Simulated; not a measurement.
System: InPd, space group Pm-3m.

```xyz
2
Lattice="3.2470 0.0000 0.0000 0.0000 3.2470 0.0000 0.0000 0.0000 3.2470" Properties=species:S:1:pos:R:3 pbc="T T T"
In    0.0000    0.0000    0.0000
Pd    1.6235    1.6235    1.6235
```

Computed with an electronic-structure code: DFT PBEsol, scalar-relativistic, plane waves, PAW. Run with cutoff 420 eV, 16×16×16 k-mesh, Methfessel-Paxton occupations, smearing width 0.2 eV, search for lower states off, 4×4×4 q-mesh, PAW set soft 2.

What does the calculation give for the C_V, S against temperature?

At high temperature every mode holds k_B, so the heat capacity tends to 3R = 24.94 J/(mol K) a mole of atoms; it reaches 24.89 at 1000 K. The C_V, S is 24.3 J/mol-atom/K at 300 K (C_V); 44.5 J/mol-atom/K at 300 K (S).

Table of C_V, S by temperature; values in J/mol-atom/K:

```
temperature (K)   C_V     S
              0     0     0
             50  12.7  7.67
            100  20.3  19.3
            150  22.7  28.1
            200  23.6  34.8
            250  24.1  40.1
            300  24.3  44.5
            350  24.5  48.3
            400  24.6  51.5
            450  24.7  54.4
            500  24.7  57.0
            550  24.8  59.4
            600  24.8  61.5
            650  24.8  63.5
            700  24.8  65.4
            750  24.8  67.1
            800  24.9  68.7
            850  24.9  70.2
            900  24.9  71.6
            950  24.9  73.0
           1000  24.9  74.2
```

Measured cost of this study's runs, whether or not they are used above (PBEsol, InPd, 2 atoms, cutoff 420 eV), all on 4 threads of Arm Neoverse V2, shared host:

| run | k-mesh | q-mesh | runs | wall time |
| --- | --- | --- | --- | --- |
| SCF | 6×6×6 | – | 1 | 0.37 s |
| cell relaxation | 14×14×14 | – | 1 | 5 s |
| cell relaxation | 16×16×16 | – | 1 | 4.9 s |
| DFPT phonons | 16×16×16 | 4×4×4 | 6 | 8.5 to 9 min each |
| SCF | 16×16×16 | – | 5 | 1.2 s each |

[Logs are printed without paths, hosts, clocks, repeated set-up lines and the standing remarks that a program may print on its own settings, such as how far it seeks lower states.]

[Hosts, paths, dates, database ids (printed as entryN), source tags and the programs' standing remarks are cut or masked in the printed files.]

[A step with changed settings may run another functional than the one named; its input shows which.]
